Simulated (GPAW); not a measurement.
Computed results, one entry a study.

```cif
data_cdte
_symmetry_space_group_name_H-M 'P6_3mc'
_symmetry_Int_Tables_number 186
_cell_length_a 4.6333
_cell_length_b 4.6333
_cell_length_c 7.6024
_cell_angle_alpha 90.000
_cell_angle_beta 90.000
_cell_angle_gamma 120.000
_cell_volume 141.34
loop_
_atom_site_label
_atom_site_type_symbol
_atom_site_symmetry_multiplicity
_atom_site_Wyckoff_symbol
_atom_site_fract_x
_atom_site_fract_y
_atom_site_fract_z
_atom_site_occupancy
Cd1 Cd 2 b 0.33333 0.66667 0.00036 1
Te1 Te 2 b 0.33333 0.66667 0.37464 1
_calc_subject 'CdTe (P6_3mc): G0W0 with GPAW, start to end'
_calc_method 'DFT, LDA, plane waves, PAW (and 1 further level or step)'
_calc_program 'GPAW 26.7.0'
_calc_settings_of_one_run 'cutoff 450 eV, GPAW PAW setups 1.2.1 data release, 3×3×2 k-mesh, nbands 330'
_calc_cost '4 runs, 75 s in all on 4 MPI ranks of AMD EPYC 9R45, shared host (the runs of this entry)'
_calc_notes 'The cell and positions are those that the Materials Project relaxed with its own functionals (PBE, PBE+U or r2SCAN), kept fixed. This is not the form that CdTe usually takes at ambient conditions. Limits: no spin-orbit coupling. Bands and cutoff are finite, so the gap is not at the basis limit. The miss can reach some tenths of an eV and take either sign; the mesh is an error of its own. The 3×3×2 mesh is coarse for this cell, which bears on the long-range parts of exchange and screening.'
_calc_lda_gap '0.43 eV, direct'
_calc_g0w0_gap_on_the_mesh '1.32 eV'
_calc_gw_settings '3×3×2 mesh, 320 bands, screening to 100 eV, Godby-Needs plasmon pole'
_calc_known_limits 'not at the basis limit; no spin-orbit coupling; coarse k mesh'
```

[Paths, hosts, dates, memory and timing lines, banners, echoed tables and standing remarks are left out of the program output.]

[Logs are printed without paths, hosts, clocks, repeated set-up lines and the standing remarks that a program may print on its own settings, such as how far it seeks lower states.]

[Runs of the session that timed out or met a known fault of the program may be left out.]

[Hosts, paths, dates, database ids (printed as entryN), source tags and the programs' standing remarks are cut or masked in the printed files.]
